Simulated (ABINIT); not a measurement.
**A GW run on LuBi2O4Cl (P4/mmm) in ABINIT, with inputs changed**

A base run on LuBi2O4Cl (P4/mmm), then changed inputs.

Program: ABINIT 10.8.3. Level of theory: PBEsol and many-body steps on it, plane waves. Results are calculated unless marked as measured.

## (1) The structure

It takes space group P4/mmm (No. 123, tetragonal). The conventional cell has a = 3.823 Å, b = 3.823 Å, c = 8.856 Å, α = 90.00°, β = 90.00°, γ = 90.00°. Nearest to Lu lie 8 O at 2.34 Å. Bi has 4 O at 2.23 Å nearest. Cl has 8 Bi at 3.33 Å nearest. Nearest to O lie 2 Bi at 2.23 Å and 2 Lu at 2.34 Å. Farther neighbours and most contacts between anions are not listed.

The cell and positions come from the Crystallography Open Database and are kept as given unless a step says otherwise. Spin-orbit coupling is left out unless a step names it.

## (2) Screening, 4×4×2 mesh, 113 bands, screening to 98 eV

This step: ABINIT 10.8.3; RPA screening on PBEsol, plane waves, norm-conserving pseudopotentials.

The RPA dielectric matrix is built and inverted for each q.

The input, run.abi:

```
acell 3*1.0 Angstrom
rprim 
  3.823200000000 0.000000000000 0.000000000000
  0.000000000000 3.823200000000 0.000000000000
  0.000000000000 0.000000000000 8.856000000000
ntypat 4
znucl 71 83 17 8
natom 8
typat 1 2 2 3 4 4 4 4
xred 
  0.000000000000 0.000000000000 0.000000000000
  0.500000000000 0.500000000000 0.719300000000
  0.500000000000 0.500000000000 0.280700000000
  0.000000000000 0.000000000000 0.500000000000
  0.500000000000 0.000000000000 0.848000000000
  0.000000000000 0.500000000000 0.848000000000
  0.500000000000 0.000000000000 0.152000000000
  0.000000000000 0.500000000000 0.152000000000
pp_dirpath "pseudos"
pseudos "Lu.upf, Bi.upf, Cl.upf, O.upf"
ecut 46
ngkpt 4 4 2
nshiftk 1
shiftk 0 0 0
kptopt 1
chksymbreak 0
istwfk *1
occopt 1
irdwfk 1
optdriver 3
nband 113
ecuteps 3.6
inclvkb 2
awtr 1
symchi 1
indata_prefix "in"
outdata_prefix "out"
tmpdata_prefix "tmp"
```

Run with:

```sh
> OMP_NUM_THREADS=1 mpirun -n 8 abinit run.abi > log
```

What it wrote:

```text
.Version 10.8.3 of ABINIT. v10.8.2 released Aug 2026.

 Symmetries : space group P4/m m m (#123); Bravais tP (primitive tetrag.)
[... echo of the input left out ...]
== DATASET  1 ==================================================================
-   mpi_nproc: 8, omp_nthreads: 1 (-1 if OMP is not activated)

--- !DatasetInfo
iteration_state: {dtset: 1, }
dimensions: {natom: 8, nkpt: 12, mband: 113, nsppol: 1, nspinor: 1, nspden: 1, mpw: 13080, }
cutoff_energies: {ecut:  46.0, pawecutdg:  -1.0, }
electrons: {nelect:   8.60000000E+01, charge:   0.00000000E+00, occopt:   1.00000000E+00, tsmear:   1.00000000E-02, }

 SCREENING: Calculation of the susceptibility and dielectric matrices

 Based on a program developped by R.W. Godby, V. Olevano, G. Onida, and L. Reining.
 Incorporated in ABINIT by V. Olevano, G.-M. Rignanese, and M. Torrent.
.Using double precision arithmetic ; gwpc =  8

[... cell and pseudopotentials left out ...]
--------------------------------------------------------------------------------

 ==== K-mesh for the wavefunctions ====
 Number of points in the irreducible wedge :    12
[... list of points left out ...]
 Together with 16 symmetry operations and time-reversal symmetry
 yields    32 points in the full Brillouin Zone.

 ==== Q-mesh for the screening function ====
 Number of points in the irreducible wedge :    12
[... list of points left out ...]
 Together with 16 symmetry operations and time-reversal symmetry
 yields    32 points in the full Brillouin Zone.

 setmesh: FFT mesh size selected  =    30x   30x   72
          total number of points  =        64800

 vcoul_init : cutoff-mode = AUXILIARY_FUNCTION
 q-points for optical limit:   1
     1)      0.000010    0.000020    0.000030

- screening: taking advantage of time-reversal symmetry
- Maximum band index for partially occupied states nbvw = 43
- Remaining bands to be divided among processors   nbcw = 70
- Number of bands treated by each node ~8

 Number of electrons calculated from density =   86.0000; Expected =   86.0000
 average of density, n =  0.098449
 r_s =    1.3435
 omega_plasma =   30.2664 [eV]

 calculating chi0 at frequencies [eV] :
  1    0.000000E+00    0.000000E+00
  2    0.000000E+00    3.026640E+01

--------------------------------------------------------------------------------
  q-point number  1        q = ( 0.000000, 0.000000, 0.000000) [r.l.u.]
--------------------------------------------------------------------------------
[... chi0 elements left out ...]
 For q-point:  0.000010 0.000020 0.000030
  dielectric constant =   5.9214
  dielectric constant without local fields =   6.6577

  Average fulfillment of the sum rule on Im[epsilon] for q-point    1 :     45.26  [%]
[... wings left out ...]
  q-point number  2        q = ( 0.250000, 0.000000, 0.000000) [r.l.u.]
--------------------------------------------------------------------------------
[... chi0 elements left out ...]
  Average fulfillment of the sum rule on Im[epsilon] for q-point    2 :     52.62  [%]

 [... 10 further q-points ...]
```

It took 5.2 min on 8 MPI ranks of Arm Neoverse N1, shared host; peak memory 7.9 GiB.

This step gave:

| Property | Result |
| --- | --- |
| ε∞ with local fields, on this mesh, along the program's q direction | 5.921 |
| the same without local fields | 6.658 |
| plasma frequency | 30.27 eV |
| plane waves in the screening matrix | 267 |

Local fields lower ε∞ by 11 %. On a Γ-centred mesh this coarse the value itself is usually too large, while a short band sum pulls it down.

## (3) Base

The self-energy is evaluated for the states that the input lists, and the levels follow from it, in one-shot runs by the linearised quasiparticle equation.

This step: G0W0 on PBEsol, plane waves, norm-conserving pseudopotentials.

Edit run.abi of step 2 so:

```diff
@@ -29,8 +29,17 @@
 irdwfk 1
-optdriver 3
+optdriver 4
 nband 113
+gwcalctyp 0
+ecutsigx 46
+symsigma 1
+nkptgw 2
+kptgw 
+  0.5000000000 0.5000000000 0.0000000000
+  0.0000000000 0.0000000000 0.0000000000
+bdgw 
+  42 45
+  41 45
 ecuteps 3.6
-inclvkb 2
-awtr 1
-symchi 1
+irdscr 1
+ppmodel 1
 indata_prefix "in"
```

What it wrote:

```text
.Version 10.8.3 of ABINIT. v10.8.2 released Aug 2026.

 Symmetries : space group P4/m m m (#123); Bravais tP (primitive tetrag.)
[... echo of the input left out ...]
== DATASET  1 ==================================================================
-   mpi_nproc: 8, omp_nthreads: 1 (-1 if OMP is not activated)

--- !DatasetInfo
iteration_state: {dtset: 1, }
dimensions: {natom: 8, nkpt: 12, mband: 113, nsppol: 1, nspinor: 1, nspden: 1, mpw: 13080, }
cutoff_energies: {ecut:  46.0, pawecutdg:  -1.0, }
electrons: {nelect:   8.60000000E+01, charge:   0.00000000E+00, occopt:   1.00000000E+00, tsmear:   1.00000000E-02, }

 SIGMA: Calculation of the GW corrections

 Based on a program developped by R.W. Godby, V. Olevano, G. Onida, and L. Reining.
 Incorporated in ABINIT by V. Olevano, G.-M. Rignanese, and M. Torrent.
.Using double precision arithmetic ; gwpc =  8

[... cell and pseudopotentials left out ...]
--------------------------------------------------------------------------------

 ==== K-mesh for the wavefunctions ====
 Number of points in the irreducible wedge :    12
[... list of points left out ...]
 Together with 16 symmetry operations and time-reversal symmetry
 yields    32 points in the full Brillouin Zone.

 ==== Q-mesh for screening function ====
 Number of points in the irreducible wedge :    12
[... list of points left out ...]
 Together with 16 symmetry operations and time-reversal symmetry
 yields    32 points in the full Brillouin Zone.

 vcoul_init : cutoff-mode = AUXILIARY_FUNCTION
 q-points for optical limit:   1
     1)      0.000010    0.000020    0.000030
 setmesh: FFT mesh size selected  =    45x   45x  108
          total number of points  =       218700

 Number of electrons calculated from density =   86.0000; Expected =   86.0000
 average of density, n =  0.098449
 r_s =    1.3435
 omega_plasma =   30.2664 [eV]

 === KS Band Gaps ===
  >>>> For spin  1
   Minimum direct gap =   1.4738 [eV], located at k-point      :   0.0000  0.0000  0.0000
   Fundamental gap    =   1.0891 [eV], Top of valence bands at :   0.5000  0.5000  0.0000
                                       Bottom of conduction at :   0.0000  0.0000  0.0000
 SIGMA fundamental parameters:
 PLASMON POLE MODEL  1
 number of plane-waves for SigmaX                12987
 number of plane-waves for SigmaC and W            267
 number of plane-waves for wavefunctions         12987
 number of bands                                   113
 number of independent spin polarizations            1
 number of spinorial components                      1
 number of k-points in IBZ                          12
 number of q-points in IBZ                          12
 number of symmetry operations                      16
 number of k-points in BZ                           32
 number of q-points in BZ                           32
 number of frequencies for dSigma/dE                 9
 frequency step for dSigma/dE [eV]                0.25
 number of omega for Sigma on real axis              0
 max omega for Sigma on real axis  [eV]           0.00
 zcut for avoiding poles [eV]                     0.10

 EPSILON^-1 parameters (SCR file):
 dimension of the eps^-1 matrix on file            267
 dimension of the eps^-1 matrix used               267
 number of plane-waves for wavefunctions         12987
 number of bands                                   113
 number of q-points in IBZ                          12
 number of frequencies                               2
 number of real frequencies                          1
 number of imag frequencies                          1

 matrix elements of self-energy operator (all in [eV])

 Perturbative Calculation

--- !SelfEnergy_ee
iteration_state: {dtset: 1, }
kpoint     : [   0.500,    0.500,    0.000, ]
spin       : 1
KS_gap     :    3.651
QP_gap     :    4.019
Delta_QP_KS:    0.368
data: !SigmaeeData |
     Band     E0 <VxcDFT>   SigX SigC(E0)      Z dSigC/dE  Sig(E)    E-E0       E
       42   4.544 -20.267 -24.608   4.765   0.774  -0.292 -19.939   0.328   4.872
       43   5.369 -22.597 -27.351   5.567   0.778  -0.286 -21.965   0.632   6.001
       44   9.020 -13.637 -10.026  -2.402   0.827  -0.209 -12.637   1.000  10.020
       45   9.020 -13.637 -10.026  -2.402   0.827  -0.209 -12.637   1.000  10.020

--- !SelfEnergy_ee
iteration_state: {dtset: 1, }
kpoint     : [   0.000,    0.000,    0.000, ]
spin       : 1
KS_gap     :    1.474
QP_gap     :    1.641
Delta_QP_KS:    0.167
data: !SigmaeeData |
     Band     E0 <VxcDFT>   SigX SigC(E0)      Z dSigC/dE  Sig(E)    E-E0       E
       41   4.581 -21.759 -26.667   5.471   0.775  -0.290 -21.323   0.436   5.017
       42   4.581 -21.759 -26.667   5.471   0.775  -0.290 -21.323   0.436   5.017
       43   4.985 -19.901 -23.631   4.151   0.788  -0.270 -19.569   0.332   5.316
       44   6.458 -11.579  -8.544  -2.443   0.843  -0.187 -11.080   0.499   6.957
       45   9.198 -12.684  -9.281  -2.619   0.836  -0.196 -12.029   0.655   9.853

== END DATASET(S) ==============================================================
================================================================================

 -outvars: echo values of variables after computation  --------
           etotal      0.0000000000E+00
            nband         113
             nkpt          12
          spgroup         123
 [... the other variables as echoed above ...]

 Calculation completed.
```

Wall time 28 s (8 MPI ranks); peak memory 4 GiB; 3.7 min of CPU time.

Numbers from this step:

```yaml
g0w0_gap_on_the_points_computed: 0.9560 eV
starting_gap_on_the_mesh: 1.089 eV
k_of_the_valence_top: 0.5, 0.5, 0
k_of_the_conduction_bottom: 0, 0, 0
z_at_the_valence_top: 0.778
z_at_the_conduction_bottom: 0.843
least_direct_g0w0_gap_on_the_computed_points: 1.641 eV
```

The gap on the mesh goes from 1.09 eV to 0.96 eV, a correction of −0.13 eV.

## (4) Unknown plasmon-pole model

Edit run.abi of step 3 so:

```diff
@@ -43,3 +43,3 @@
 irdscr 1
-ppmodel 1
+ppmodel 7
 indata_prefix "in"
```

What it wrote:

```text
.Version 10.8.3 of ABINIT. v10.8.2 released Aug 2026.

 Symmetries : space group P4/m m m (#123); Bravais tP (primitive tetrag.)
================================================================================
 Values of the parameters that define the memory need of the present run
     intxc =       0    ionmov =       0      iscf =       7    lmnmax =       8
     lnmax =       8     mgfft =     108  mpssoang =       4    mqgrid =    5110
     natom =       8  nloc_mem =       1    nspden =       1   nspinor =       1
    nsppol =       1      nsym =      16    n1xccc =    2501    ntypat =       4
    occopt =       1   xclevel =       2
-    mband =         113        mffmem =           1         mkmem =           2
       mpw =       13080          nfft =      248832          nkpt =          12
================================================================================
  Rough estimation (10% accuracy) of disk space for files :
================================================================================

--------------------------------------------------------------------------------
------------- Echo of variables that govern the present computation ------------
--------------------------------------------------------------------------------
 -outvars: echo values of preprocessed input variables --------
            acell      1.8897261259E+00  1.8897261259E+00  1.8897261259E+00 Bohr

             bdgw          42      45      41      45
      chksymbreak           0
             ecut      4.60000000E+01 Hartree
          ecuteps      3.60000000E+00 Hartree
         ecutsigx      4.60000000E+01 Hartree
          ecutwfn      4.60000000E+01 Hartree
-          fftalg         312
           irdscr           1
           irdwfk           1

[...]
pspatm : epsatm=    8.95520293
         --- l  ekb(1:nproj) -->
[...]
pspatm: atomic psp has been read  and splines computed

- O Generated using ONCVPSP code by D. R. Hamann
-  8.00000   6.00000  180301                  znucl, zion, pspdat
12 -116133 2 -1 936                           pspcod,pspxc,lmax,lloc,mmax
     nproj     2     2     1     0
  pspatm : epsatm=    6.22910120
         --- l  ekb(1:nproj) -->
             0    6.050032    0.820363
             1   -4.739617   -1.153841
             2   -1.335834
 pspatm: atomic psp has been read  and splines computed

   1.36637563E+04                                ecore*ucvol(ha*bohr**3)
--------------------------------------------------------------------------------

 ==== K-mesh for the wavefunctions ====
 Number of points in the irreducible wedge :    12
 Reduced coordinates and weights :

     1)     0.00000000E+00  0.00000000E+00  0.00000000E+00       0.03125
     2)     2.50000000E-01  0.00000000E+00  0.00000000E+00       0.12500
     3)     5.00000000E-01  0.00000000E+00  0.00000000E+00       0.06250
[...]
Together with 16 symmetry operations and time-reversal symmetry
 yields    32 points in the full Brillouin Zone.

 ==== Q-mesh for screening function ====
 Number of points in the irreducible wedge :    12
 Reduced coordinates and weights :

[...]
11)     5.00000000E-01  2.50000000E-01  5.00000000E-01       0.12500
    12)     5.00000000E-01  5.00000000E-01  5.00000000E-01       0.03125

 Together with 16 symmetry operations and time-reversal symmetry
 yields    32 points in the full Brillouin Zone.

 vcoul_init : cutoff-mode = AUXILIARY_FUNCTION
 q-points for optical limit:   1
     1)      0.000010    0.000020    0.000030
 setmesh: FFT mesh size selected  =    45x   45x  108
          total number of points  =       218700

 Number of electrons calculated from density =   86.0000; Expected =   86.0000
 average of density, n =  0.098449
 r_s =    1.3435
 omega_plasma =   30.2664 [eV]

--- !BUG
message: |
    Wrong ppm%model: 7

--- !BUG
message: |
    Wrong ppm%model: 7

--- from the log ---
Wrong ppm%model: 7
```

Wall time 10 s (8 MPI ranks); peak memory 1.5 GiB.

The run stopped with an error after 10 s.

The program's words: Wrong ppm%model: 7

The fault put into this input: unknown plasmon-pole model.

## (5) The runs together

Times are wall times on 8 MPI ranks of Arm Neoverse N1, shared host, good to a factor of about two. A run's time includes the screening step that it read.

```tsv
run	mesh	bands	screening cutoff (eV)	DFT gap (eV)	gap on the mesh (eV)	direct (eV)	ε∞ used	time
base	4×4×2	113	98	1.089	0.956	1.641	5.92	5.6 min
```

## (6) Results

```yaml
base: 0.956 eV
known_limits: not at the basis limit; exchange with frozen shells missing; no spin-orbit coupling; coarse k mesh
```

Bands and cutoff are finite, so the gap is not at the basis limit. The miss can reach some tenths of an eV and take either sign; the mesh is an error of its own. In the G0W0 run levels were corrected at 2 k points alone, so a gap called «on the mesh» is the least over those, and an edge elsewhere would be missed. The 4×4×2 mesh is coarse for this cell, which bears on the long-range parts of exchange and screening. Where an edge is built on 6p states of lead, bismuth or thallium, scalar-relativistic gaps usually stand too wide, by a few tenths to over one eV. The norm-conserving file of at least one element keeps a d shell over frozen s and p shells of the same row. Exchange with those shells is missing from the self-energy, an error of 0.3 to 0.9 eV in cases checked, whose sign depends on which edge lies on those atoms. The many-body steps are scalar-relativistic: spin-orbit coupling is not in them.

[Paths, hosts, dates, memory and timing lines, banners, echoed tables and standing remarks are left out of the program output.]

[Logs are printed without paths, hosts, clocks, repeated set-up lines and the standing remarks that a program may print on its own settings, such as how far it seeks lower states.]

[Runs of the session that timed out or met a known fault of the program may be left out.]

[Hosts, paths, dates, database ids (printed as entryN), source tags and the programs' standing remarks are cut or masked in the printed files.]

[G0W0 gaps are taken among the corrected bands and points alone; a level outside them can change the order at an edge.]

[Where the unnamed code stands beside ABINIT at settings called matched, ABINIT's density can come from a denser mesh and the files from another edition; pairs whose starting gaps differed by over 0.03 eV were left out, so agreement reads better than it is.]
